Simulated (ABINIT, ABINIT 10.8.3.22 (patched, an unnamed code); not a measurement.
# A GW chain in ABINIT: KBr (Pm-3m)

Wanted: ground state, empty states, screening and self-energy for KBr (Pm-3m).

Calculated with ABINIT 10.8.3.22 (patched build); LDA and many-body steps on it, plane waves.

## 1. Starting point

Symmetry: Pm-3m, No. 221, cubic system. Conventional cell: a = 4.043 Å, b = 4.043 Å, c = 4.043 Å, α = 90.00°, β = 90.00°, γ = 90.00°. Nearest to K lie 8 Br at 3.50 Å. Nearest to Br lie 8 K at 3.50 Å. Farther neighbours and most contacts between anions are not listed.

As a file:

```cif
data_structure
_symmetry_space_group_name_H-M 'Pm-3m'
_symmetry_Int_Tables_number 221
_cell_length_a 4.0435
_cell_length_b 4.0435
_cell_length_c 4.0435
_cell_angle_alpha 90.000
_cell_angle_beta 90.000
_cell_angle_gamma 90.000
_cell_volume 66.11
loop_
_atom_site_label
_atom_site_type_symbol
_atom_site_symmetry_multiplicity
_atom_site_Wyckoff_symbol
_atom_site_fract_x
_atom_site_fract_y
_atom_site_fract_z
_atom_site_occupancy
K1 K 1 a 0.00000 0.00000 0.00000 1
Br1 Br 1 b 0.50000 0.50000 0.50000 1
```

The cell and positions are those that the Materials Project relaxed with its own functionals (PBE, PBE+U or r2SCAN), kept fixed. This is not the form that KBr usually takes at ambient conditions.

## 2. Ground state

This step: ABINIT 10.8.3.22 (patched build); DFT, LDA, plane waves, norm-conserving pseudopotentials.

The ground-state density comes first.

The input, run.abi:

```
acell 3*1.0 Angstrom
rprim 
  4.043499000000 0.000000000000 0.000000000000
  0.000000000000 4.043499000000 0.000000000000
  0.000000000000 0.000000000000 4.043499000000
ntypat 2
znucl 19 35
natom 2
typat 1 2
xred 
  0.000000000000 0.000000000000 0.000000000000
  0.500000000000 0.500000000000 0.500000000000
pp_dirpath "pseudos"
pseudos "K.upf, Br.upf"
ecut 32
ngkpt 6 6 6
nshiftk 1
shiftk 0 0 0
kptopt 1
chksymbreak 0
nband 13
occopt 1
tolvrs 1e-10
nstep 60
prtwf 0
optforces 0
optstress 0
indata_prefix "in"
outdata_prefix "out"
tmpdata_prefix "tmp"
```

Command:

```
abinit run.abi > log
```

Numbers of over 12 decimals in the logs are rounded to 6 here.

Log:

```text
.Version 10.8.3.22 of ABINIT. v10.8.2 released Aug 2026.

 Symmetries : space group Pm -3 m (#221); Bravais cP (primitive cubic)
================================================================================
 Values of the parameters that define the memory need of the present run
     intxc =       0    ionmov =       0      iscf =       7    lmnmax =       6
     lnmax =       6     mgfft =      40  mpssoang =       3    mqgrid =    3001
     natom =       2  nloc_mem =       1    nspden =       1   nspinor =       1
    nsppol =       1      nsym =      48    n1xccc =    2501    ntypat =       2
    occopt =       1   xclevel =       1
-    mband =          13        mffmem =           1         mkmem =          20
       mpw =        3876          nfft =       64000          nkpt =          20
================================================================================
  Rough estimation (10% accuracy) of disk space for files :
================================================================================

--------------------------------------------------------------------------------
------------- Echo of variables that govern the present computation ------------
--------------------------------------------------------------------------------
 -outvars: echo values of preprocessed input variables --------
            acell      1.8897261259E+00  1.8897261259E+00  1.8897261259E+00 Bohr

      chksymbreak           0
             ecut      3.20000000E+01 Hartree
-          fftalg         112

              ixc       -1012
              kpt      0.00000000E+00  0.00000000E+00  0.00000000E+00
                       1.66666667E-01  0.00000000E+00  0.00000000E+00
                       3.33333333E-01  0.00000000E+00  0.00000000E+00
                       5.00000000E-01  0.00000000E+00  0.00000000E+00
                       1.66666667E-01  1.66666667E-01  0.00000000E+00
                       3.33333333E-01  1.66666667E-01  0.00000000E+00
                       5.00000000E-01  1.66666667E-01  0.00000000E+00
                       3.33333333E-01  3.33333333E-01  0.00000000E+00
                       5.00000000E-01  3.33333333E-01  0.00000000E+00
   [... 9 further rows ...]
                       5.00000000E-01  5.00000000E-01  3.33333333E-01
                       5.00000000E-01  5.00000000E-01  5.00000000E-01
         kptrlatt        6    0    0      0    6    0      0    0    6
          kptrlen      4.58466342E+01
P           mkmem          20
            natom           2
            nband          13
            ngfft          40      40      40
             nkpt          20
            nstep          60
             nsym          48
           ntypat           2
              occ      2.000000  2.000000  2.000000  2.000000  2.000000  2.000000
                       2.000000  2.000000  0.000000  0.000000  0.000000  0.000000
                       0.000000
        optforces           0
        optstress           0
            prtwf           0
            rprim      4.0434990000E+00  0.0000000000E+00  0.0000000000E+00
[...]
spgroup         221

           tolvrs      1.00000000E-10

             xred      0.0000000000E+00  0.0000000000E+00  0.0000000000E+00
[...]
znucl       19.00000   35.00000

================================================================================

 chkinp: Checking input parameters for consistency.

================================================================================
== DATASET  1 ==================================================================
-   mpi_nproc: 1, omp_nthreads: -1 (-1 if OMP is not activated)

--- !DatasetInfo
iteration_state: {dtset: 1, }
dimensions: {natom: 2, nkpt: 20, mband: 13, nsppol: 1, nspinor: 1, nspden: 1, mpw: 3876, }
cutoff_energies: {ecut:  32.0, pawecutdg:  -1.0, }
electrons: {nelect:   1.60000000E+01, charge:   0.00000000E+00, occopt:   1.00000000E+00, tsmear:   1.00000000E-02, }

 Real(R)+Recip(G) space primitive vectors, cartesian coordinates (Bohr,Bohr^-1):
 R(1)=  7.6411057  0.0000000  0.0000000  G(1)=  0.1308711  0.0000000  0.0000000
 R(2)=  0.0000000  7.6411057  0.0000000  G(2)=  0.0000000  0.1308711  0.0000000
 R(3)=  0.0000000  0.0000000  7.6411057  G(3)=  0.0000000  0.0000000  0.1308711
 Unit cell volume ucvol=  4.4613739E+02 bohr^3
 Angles (23,13,12)=  9.00000000E+01  9.00000000E+01  9.00000000E+01 degrees

 getcut: wavevector=  0.0000  0.0000  0.0000  ngfft=  40  40  40
         ecut(hartree)=     32.000   => boxcut(ratio)=   2.05572

--- Pseudopotential description ------------------------------------------------
- K Generated using ONCVPSP code by D. R. Hamann
- 19.00000   9.00000  180309                  znucl, zion, pspdat
12 -1012 2 -1 2170                            pspcod,pspxc,lmax,lloc,mmax
     nproj     2     2     2
  pspatm : epsatm=    8.21740868
         --- l  ekb(1:nproj) -->
[...]
pspatm: atomic psp has been read  and splines computed

- Br Generated using ONCVPSP code by D. R. Hamann
- 35.00000   7.00000  180309                  znucl, zion, pspdat
12 -1012 2 -1 1084                            pspcod,pspxc,lmax,lloc,mmax
     nproj     2     2     2
  pspatm : epsatm=   10.24179696
         --- l  ekb(1:nproj) -->
[...]
2    2.423121    0.400160
 pspatm: atomic psp has been read  and splines computed

   2.95347290E+02                                ecore*ucvol(ha*bohr**3)
--------------------------------------------------------------------------------

_setup2: Arith. and geom. avg. npw (full set) are    3858.338    3858.319

================================================================================

--- !BeginCycle
iteration_state: {dtset: 1, }
solver: {iscf: 7, nstep: 60, nline: 4, wfoptalg: 0, }
tolerances: {tolvrs: 1.00E-10, }

     iter   Etot(hartree)      deltaE(h)  residm     vres2
 ETOT  1  -45.807253811317    -4.581E+01 4.106E-02 6.389E+01
 ETOT  2  -45.827218190999    -1.996E-02 2.124E-02 1.533E+00
 ETOT  3  -45.827415010310    -1.968E-04 2.737E-03 5.344E-01
 ETOT  4  -45.827453503118    -3.849E-05 4.470E-04 6.214E-03
 ETOT  5  -45.827453806413    -3.033E-07 3.262E-04 3.973E-05
 ETOT  6  -45.827453809950    -3.537E-09 3.895E-04 3.577E-06
 ETOT  7  -45.827453810436    -4.866E-10 3.137E-04 8.725E-08
 ETOT  8  -45.827453810457    -2.032E-11 5.596E-04 1.060E-09
 ETOT  9  -45.827453810458    -1.855E-12 3.418E-04 6.624E-12

 At SCF step    9       vres2   =  6.62E-12 < tolvrs=  1.00E-10 =>converged.

--- !ResultsGS
iteration_state: {dtset: 1, }
comment   : Summary of ground state results
lattice_vectors:
- [  7.6411057,   0.0000000,   0.0000000, ]
- [  0.0000000,   7.6411057,   0.0000000, ]
- [  0.0000000,   0.0000000,   7.6411057, ]
lattice_lengths: [   7.64111,    7.64111,    7.64111, ]
lattice_angles: [ 90.000,  90.000,  90.000, ] # degrees, (23, 13, 12)
lattice_volume:   4.4613739E+02
convergence: {deltae: -1.855E-12, res2:  6.624E-12, residm:  3.418E-04, diffor:  0.000E+00, }
etotal    :  -4.58274538E+01
entropy   :   0.00000000E+00
fermie    :   3.43260101E-02
cartesian_stress_tensor: null
pressure_GPa: null
xred      :
- [  0.0000E+00,   0.0000E+00,   0.0000E+00,  K]
- [  5.0000E-01,   5.0000E-01,   5.0000E-01, Br]
cartesian_forces: null
force_length_stats: {min: null, max: null, mean: null, }

 Integrated electronic density in atomic spheres:
 ------------------------------------------------
 Atom  Sphere_radius  Integrated_density
    1        2.00000          6.89846221
    2        2.00000          4.21823221
================================================================================

 ----iterations are completed or convergence reached----

 Mean square residual over all n,k,spin=   30.877E-07; max=  34.182E-05
 reduced coordinates (array xred) for    2 atoms
       0.000000000000      0.000000000000      0.000000000000
       0.500000000000      0.500000000000      0.500000000000
 rms dE/dt=  0.0000E+00; max dE/dt=  0.0000E+00; dE/dt below (all hartree)
    1       0.000000000000      0.000000000000      0.000000000000
    2       0.000000000000      0.000000000000      0.000000000000

 cartesian coordinates (angstrom) at end:
    1      0.000000     0.000000     0.000000
    2      2.021749     2.021749     2.021749
 length scales=  1.889726125908  1.889726125908  1.889726125908 bohr
              =  1.000000000000  1.000000000000  1.000000000000 angstroms
 prteigrs : about to open file out_EIG
 Fermi (or HOMO) energy (hartree) =   0.03433   Average Vxc (hartree)=  -0.31065
 Eigenvalues (hartree) for nkpt=  20  k points:
 kpt#   1, nband= 13, wtk=  0.00463, kpt=  0.0000  0.0000  0.0000 (reduced coord)
  -1.00646   -0.43803   -0.40435   -0.40435   -0.40435    0.02448    0.02448    0.02448
   0.16197    0.23988    0.23988    0.38272    0.38272
 prteigrs : prtvol=0 or 1, do not print more k-points.

--- !EnergyTerms
iteration_state     : {dtset: 1, }
comment             : Components of total free energy in Hartree
kinetic             :  1.46295787532593E+01
hartree             :  8.58922404374380E+00
xc                  : -1.14049161705003E+01
Ewald energy        : -3.07476838419159E+01
psp_core            :  6.62009723704096E-01
local_psp           : -3.41443832685336E+01
non_local_psp       :  6.58871694978418E+00
total_energy        : -4.58274538104584E+01
total_energy_eV     : -1.24702854630624E+03
band_energy         : -5.31307535367187E+00

== END DATASET(S) ==============================================================
================================================================================

 -outvars: echo values of variables after computation  --------
           etotal     -4.5827453810E+01
            nband          13
             nkpt          20
          spgroup         221
 [... the other variables as echoed above ...]

 Calculation completed.
```

The job ended after 24 s (1 MPI rank of Arm Neoverse V1, shared host; peak memory 0.08 GiB).

This step gave:

| Item | Value |
| --- | --- |
| total energy | -1247.0285 eV |
| gap | 3.473 eV |
| k of the valence top | 0.5, 0.5, 0 |
| k of the conduction bottom | 0, 0, 0 |
| least direct gap | 3.741 eV |

The gap is indirect, with the least direct gap 0.27 eV higher.

(Part 1 of 3 ends here.)

[Paths, hosts, dates, memory and timing lines, banners, echoed tables and standing remarks are left out of the program output.]

[Logs are printed without paths, hosts, clocks, repeated set-up lines and the standing remarks that a program may print on its own settings, such as how far it seeks lower states.]

[Runs of the session that timed out or met a known fault of the program may be left out.]

[Hosts, paths, dates, database ids (printed as entryN), source tags and the programs' standing remarks are cut or masked in the printed files.]

[G0W0 gaps are taken among the corrected bands and points alone; a level outside them can change the order at an edge.]

[Where the unnamed code stands beside ABINIT at settings called matched, ABINIT's density can come from a denser mesh and the files from another edition; pairs whose starting gaps differed by over 0.03 eV were left out, so agreement reads better than it is.]
